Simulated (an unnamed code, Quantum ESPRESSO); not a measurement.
# K2Se (Fm-3m): modes at Γ and the response to a field, part 3 of 3

Aim: the zone-centre modes of K2Se (Fm-3m).

Quantum ESPRESSO 7.5; DFT LDA, scalar-relativistic, plane waves, PseudoDojo norm-conserving pseudopotentials.

So far, mean static dielectric tensor (ions relaxed, fixed cell): step 6 (modes with the sum rule) 5.80.

## Step 9: Cross-check with the unnamed code

A second program on the same cell, potentials, cutoff and meshes tests the implementation of the phonon response, not its convergence. Its field response is summed in its own way. Its k mesh is centred on Γ.

This step: DFT LDA, scalar-relativistic, plane waves, PseudoDojo norm-conserving pseudopotentials (unnamed code).

File input.yaml:

```yaml
crystal:
  lattice:
    - [-3.725547025, 0.0, 3.725547025]
    - [0.0, 3.725547025, 3.725547025]
    - [-3.725547025, 3.725547025, 0.0]
  atoms:
    - { symbol: K, position: [0.75, 0.75, 0.75] }
    - { symbol: K, position: [0.25, 0.25, 0.25] }
    - { symbol: Se, position: [0.0, 0.0, 0.0] }
kpoints:
  mp_grid: { grid: [6, 6, 6] }
hamiltonian:
  xc: lda
  pseudopotentials: { kind: nc, accuracy: standard }
scf:
  occupations: { method: fixed }
output:
  eigenvalues: true
basis:
  ecutwfc: 1061.244
phonons:
  method: dfpt
  dielectric: true
  rigid_motions: translations
```

Command:

```
$ dft run input.yaml --threads 4 --pin off --max-ram 8192MiB --backend cpu --events-out ev --progress --plain --runs-dir out
```

The log of the run:

```text
Warning: basis.ecutwfc = 1061.244 eV is below the records' recommended 1170.089609 eV, and the density's cutoff is lower with it unless basis.ecutrho_ratio is high enough to keep the records' density cutoff: compare with a run at a higher cutoff
Engine: dft, aarch64-unknown-linux-gnu
Pseudopotentials: kind: nc
Pseudopotential: K, nc, valence charge 9, recommended cutoff 979.609905 eV (normal), K.nc.paw (PseudoDojo's, or run here from an input of PseudoDojo's; its table is named by hamiltonian.pseudopotentials.accuracy)
Pseudopotential: Se, nc, valence charge 16, recommended cutoff 1170.089609 eV (normal), Se.nc.paw (PseudoDojo's, or run here from an input of PseudoDojo's; its table is named by hamiltonian.pseudopotentials.accuracy)
Functional definition: SPW92
  exchange = slater_x
  correlation = pw_c
Crystal: 3 atoms, lattice volume = 103.419 Å³
Basis set: ecut = 1061.244 eV, 7991 PW (Γ), exchange–correlation on 120×120×120 points (8 copies of the dense FFT grid, shifted against one another)
Bands: 21, of which v1, the nominal top of the filled ones, is band 17 counted from 1 (16 counted from 0)
Symmetry: 48 space group operations
k-points: 46 of 216 (irreducible under 4 space group operations, time reversal used)
Non-local potential: K, projectors of the file, l = 0: 2, l = 1: 2, l = 2: 2
Non-local potential: Se, projectors of the file, l = 0: 2, l = 1: 2, l = 2: 2
Initial density: superposition of atomic densities (chi_scale 0.1, normalization cell, long waves kept (reshape's long-wave potential 0.00 eV rms))
Initial wavefunctions: pseudopotential atomic-orbital guess
Functional: x = slater, c = lda
SCF iter   1: F=—  HF=-4931.555741 eV  |F-HF|=—  |Δ(HF+E_count)|=         —  Δρ=6.06e-2  dr2=5.96e0  ethr=3.10e-3  ⟨swp⟩=7.4  Hψ=4623  notcnv=0  defer=80
preconditioner: auto → none  [insulator: Δε(μ)=1.117 eV  Ē_g=14.040 eV  n_scr=14 (ndim 8)  ℏωp=16.3 eV  f_vac=0.010  ε∞_Penn≈2.4]
SCF iter   2: F=—  HF=-4929.582571 eV  |F-HF|=—  |Δ(HF+E_count)|=    1.97e0  Δρ=1.98e-2  dr2=9.46e-1  ethr=3.10e-3  ⟨swp⟩=4.8  Hψ=2888  notcnv=0  defer=82
SCF iter   3: F=—  HF=-4929.304890 eV  |F-HF|=—  |Δ(HF+E_count)|=   2.78e-1  Δρ=8.32e-3  dr2=7.15e-2  ethr=2.78e-3  ⟨swp⟩=3.2  Hψ=1345  notcnv=0  defer=82
SCF iter   4: F=—  HF=-4929.286585 eV  |F-HF|=—  |Δ(HF+E_count)|=   1.83e-2  Δρ=1.31e-3  dr2=1.31e-3  ethr=2.10e-4  ⟨swp⟩=3.0  Hψ=1837  notcnv=0  defer=87
SCF iter   5: F=—  HF=-4929.286367 eV  |F-HF|=—  |Δ(HF+E_count)|=   2.17e-4  Δρ=2.75e-4  dr2=3.67e-5  ethr=3.86e-6  ⟨swp⟩=3.8  Hψ=1878  notcnv=0  defer=89
SCF iter   6: F=—  HF=-4929.286370 eV  |F-HF|=—  |Δ(HF+E_count)|=   2.13e-6  Δρ=2.41e-5  dr2=8.52e-7  ethr=1.08e-7  ⟨swp⟩=3.0  Hψ=1574  notcnv=0  defer=87
SCF iter   7: F=—  HF=-4929.286594 eV  |F-HF|=—  |Δ(HF+E_count)|=   2.24e-4  Δρ=3.89e-6  dr2=7.01e-9  ethr=2.51e-9  ⟨swp⟩=3.5  Hψ=1823  notcnv=0  defer=78
SCF iter   8: F=—  HF=-4929.286594 eV  |F-HF|=—  |Δ(HF+E_count)|=   4.11e-9  Δρ=4.25e-7  dr2=1.84e-10  ethr=2.06e-11  ⟨swp⟩=2.2  Hψ=1813  notcnv=0  defer=78
SCF iter   9: F=-4929.286594 eV  HF=-4929.286594 eV  |F-HF|=9.09e-13  |Δ(HF+E_count)|=  1.00e-11  Δρ=4.95e-8  dr2=1.97e-12  ethr=1.00e-12  ⟨swp⟩=17.8  Hψ=9191  notcnv=0
SCF 1 converged in 9 iterations: F = -4929.286594 eV  dr2 = 1.97e-12
NSCF: frozen V_eff on 3 k-points
DFPT response loops at Γ: preconditioner auto → none (the input reference at scf.mixing.eps_inf says where Resta's filter doesn't serve); β = 0.50; Broyden in place of MSR1
── the response to a field inside a basis, on 6×6×6 k-points: an SCF that follows is theirs, and a resumed run solves both again ──
Bands: 18, of which v1, the nominal top of the filled ones, is band 17 counted from 1 (16 counted from 0)
k-points: 28 of 216 (irreducible under 12 space group operations)
Initial density: handed on by an earlier stage of this run
Initial wavefunctions: pseudopotential atomic-orbital guess (no wavefunctions were taken with the density)
Eigensolver: Dense (28 Hₖ)
SCF iter   1: F=—  HF=-4929.280655 eV  |F-HF|=—  |Δ(HF+E_count)|=         —  Δρ=1.55e-4  dr2=4.09e-6  ethr=1.00e-1
preconditioner: auto → none  [insulator: Δε(μ)=2.258 eV  Ē_g=12.260 eV  n_scr=14 (ndim 8)  ℏωp=16.3 eV  f_vac=0.168  ε∞_Penn≈2.8]
SCF iter   2: F=—  HF=-4929.280653 eV  |F-HF|=—  |Δ(HF+E_count)|=   1.81e-6  Δρ=6.23e-5  dr2=5.25e-7  ethr=1.20e-8
SCF iter   3: F=-4929.280653 eV  HF=-4929.280653 eV  |F-HF|=5.61e-8  |Δ(HF+E_count)|=   1.50e-7  Δρ=1.13e-5  dr2=7.71e-8  ethr=1.54e-9
SCF 1 converged in 3 iterations: F = -4929.280653 eV  dr2 = 7.71e-8
DFPT response loops at Γ: mixed as the last ones told, above
SCF converged after 9 iterations
Free energy (F): -4929.286594 eV
Harris-Foulkes:  -4929.286594 eV  (|F-HF|=9.09e-13)
Internal energy: -4929.286594 eV  (E = F + TS)
E sigma→0 (E₀):  -4929.286594 eV
Fermi energy:    3.321407 eV
--- Per-component energies (eV) ---
  E_band       = -625.293430
  E_kinetic    = 2690.822489
  E_local      = -4640.370631  (includes V_loc(G=0)·N_el)
  E_nonlocal   = -1150.448472
  E_hartree    = 1628.760593
  E_xc         = -989.285424
  E_vxc        = -782.817953  (∫ρ·V_xc dr)
  E_ewald      = -2468.765148
  E_smearing   = -0.000000  (= −TS)
  E_closure    = 0.000000  (closes the sum)
  Σ components = -4929.286594   (vs F -4929.286594, Δ=0.00e0)
--- Band table (eV; the first three rows and the last of 46) ---
  k-point 0: bands = [... 13 lower, -6.8559, 3.0932, 3.0932, 3.0932, 5.3968, 8.4761, 8.4761, 10.7633]
  k-point 1: bands = [... 13 lower, -6.7852, 2.8637, 3.1312, 3.1312, 6.0192, 8.5116, 8.5116, 10.0898]
  k-point 2: bands = [... 13 lower, -6.6567, 2.6216, 3.2077, 3.2077, 7.0997, 8.6631, 8.6631, 8.9878]
  k-point 45: bands = [... 13 lower, -6.5449, 2.4113, 3.3214, 3.3214, 6.5014, 8.2095, 9.6017, 10.1036]
--- Phonons (Γ-DFPT): 2 representative perturbations + reference, on 46 of 216 k-points (Σ response iterations 7) ---
  k mesh reduced under 4 symmetry operations, with k and −k counted as one. Each operation leaves every solved perturbation unchanged. A smaller set is not considered because the run solves the response to a homogeneous field
  ASR residual: 1.167e-4 → 0.000e0 eV/Å²; symmetrization residual: 1.458e-5 eV/Å²
  ASR residual per site (eV/Å²): 3.93e-5 3.93e-5 1.17e-4
  Γ frequencies (cm⁻¹): 0.00 0.00 0.00 127.39 127.39 127.39 133.47 133.47 133.47
  ε∞ (high-frequency dielectric tensor):
        3.427773     0.000000    -0.000000
        0.000000     3.427773     0.000000
       -0.000000     0.000000     3.427773
  ε⁰ (static dielectric tensor: ions relaxed, cell fixed):
        5.783549    -0.000000     0.000000
       -0.000000     5.783549     0.000000
        0.000000     0.000000     5.783549
  ε⁰ − ε∞ (ionic part):
        2.355776    -0.000000     0.000000
       -0.000000     2.355776     0.000000
        0.000000     0.000000     2.355776
  softest optical mode at Γ: 127.39 cm⁻¹; the repairs (sum rule, projections) moved no ω² at Γ by more than (1.15 cm⁻¹)²
  Born effective charges Z* (e; rows j = field, columns β = displacement):
    site 0:
         0.93082    0.00000    0.00000
         0.00000    0.93082   -0.00000
         0.00000   -0.00000    0.93082
    site 1:
         0.93082   -0.00000    0.00000
         0.00000    0.93082   -0.00000
         0.00000   -0.00000    0.93082
    site 2:
        -1.86164   -0.00000   -0.00000
        -0.00000   -1.86164    0.00000
        -0.00000    0.00000   -1.86164
  Z* charge neutrality: 1.154e-3 e pre-enforcement
  solved inside a basis spanned on kpoints, on 6×6×6 k-points, its susceptibility summed on 10×10×10: ε∞ is read to err by 7.8e-3, Z* by 1.8e-2 e (field_mesh: kpoints solves on kpoints); Z* is corrected for what the basis lacks
  optical modes at Γ without the LO–TO term, one row a degenerate level:
      ω (cm⁻¹)  modes    IR ((D/Å)²/amu)
        127.39      3             0.0000
        133.47      3             6.1050
  optical modes at Γ + LO–TO along q̂ = [1.0000, 0.0000, 0.0000]:
      ω (cm⁻¹)  modes    IR ((D/Å)²/amu)
        127.39      3             0.0000
        133.47      2             4.0700
        173.37      1             2.0350
  optical modes at Γ + LO–TO along q̂ = [0.0000, 1.0000, 0.0000]:
      ω (cm⁻¹)  modes    IR ((D/Å)²/amu)
        127.39      3             0.0000
        133.47      2             4.0700
        173.37      1             2.0350
  optical modes at Γ + LO–TO along q̂ = [0.0000, 0.0000, 1.0000]:
      ω (cm⁻¹)  modes    IR ((D/Å)²/amu)
        127.39      3             0.0000
        133.47      2             4.0700
        173.37      1             2.0350
```

Elapsed: 86 s, on 4 threads of Arm Neoverse V1, shared host; peak memory 1.8 GiB; 4.8 min of CPU time.

Read from the output:

- sum-rule residual before enforcement: 1.17e-4 eV/Å²
- miss of the charge sum rule: 0.001154 e
- estimated error of the dielectric tensor: 0.007754
- estimated error of the Born charges: 0.01835 e
- mean high-frequency dielectric constant: 3.428
- mean static dielectric constant: 5.784
- highest mode moved by the LO-TO term: 173.4 cm⁻¹

Transverse modes. Infrared lines, with heights relative to the strongest:

```
position (cm⁻¹)  label  IR intensity ((D/Å)²/amu), degenerate modes summed, relative
            127    T2g                                                           0.0
            134    T1u                                                           100
```

## Step 10: Side by side: QE PseudoDojo and the unnamed code, PseudoDojo

Worked out from the results:

* root-mean-square difference: 0.03 cm⁻¹
* largest difference: 0.04 cm⁻¹

Frequencies side by side, by row:

```
q (reciprocal lattice)  mode  QE PseudoDojo (cm⁻¹)  unnamed, PseudoDojo (cm⁻¹)
                 0 0 0     1                     0                          0
                 0 0 0     2                     0                          0
                 0 0 0     3                     0                          0
                 0 0 0     4                 127.4                      127.4
                 0 0 0     5                 127.4                      127.4
                 0 0 0     6                 127.4                      127.4
                 0 0 0     7                 133.5                      133.5
                 0 0 0     8                 133.5                      133.5
                 0 0 0     9                 133.5                      133.5
```

The two runs side by side. Further quantities:

```
                                                                               quantity  QE PseudoDojo  unnamed, PseudoDojo
                                                                                mean ε∞          3.441               3.428
largest Born charge in size (e; the first before, the second after the charge sum rule)          1.862               1.862
```

At the zone centre the largest difference (acoustic modes at Γ apart) is 0.03 % of the highest mode.

## Step 11: Outcome

```
space group after relaxation                                           : Fm-3m
volume per atom                                                        : 34.5 Å³
gap on the k-mesh                                                      : 2.08 eV
highest optical zone-centre mode (no LO-TO term)                       : 133.5 cm⁻¹
lowest optical zone-centre mode                                        : 127.4 cm⁻¹
highest mode moved by the LO-TO term                                   : 173.2 cm⁻¹
mean high-frequency dielectric constant                                : 3.44
largest Born charge in size (third of the trace)                       : 1.86 e
mean static dielectric constant                                        : 5.80
imaginary optical modes at the zone centre (no q mesh in this session) : none
largest difference from the unnamed code, PseudoDojo                             : 0.04 cm⁻¹
```

At the LDA level the optical modes of K2Se (Fm-3m) at the zone centre (no LO-TO term) run from 127 to 133 cm⁻¹. Along the directions run, the highest mode that the macroscopic field moves lies at 173 cm⁻¹. Lattice motion raises the mean dielectric constant from 3.441 to 5.796. The Born charge of K is 0.93 e against a formal charge of +1, close to the ionic value. Of the 6 optical modes, 3 are Raman active alone and 3 are infrared active alone; inversion symmetry keeps the two sets apart. QE PseudoDojo and the unnamed code, PseudoDojo agree to 0.04 cm⁻¹ (0.03 % of the highest mode compared) on all solved modes but the acoustic ones at Γ, without the LO-TO term. These are harmonic frequencies at zero temperature: anharmonic shifts and linewidths and thermal expansion are left out. The relaxation ran at 78 Ry, under the 86 Ry recommended for these files; the stress of so short a basis can leave the cell about one per cent too small. The unnamed code warns that the cutoff lies 9 % under the one recommended for these files; agreement at one cutoff is not convergence.

[Host names and launcher messages were left out of these logs when they were recorded.]

[Logs are printed without paths, hosts, clocks, repeated set-up lines and the standing remarks that a program may print on its own settings, such as how far it seeks lower states.]

[Hosts, paths, dates, database ids (printed as entryN), source tags and the programs' standing remarks are cut or masked in the printed files.]
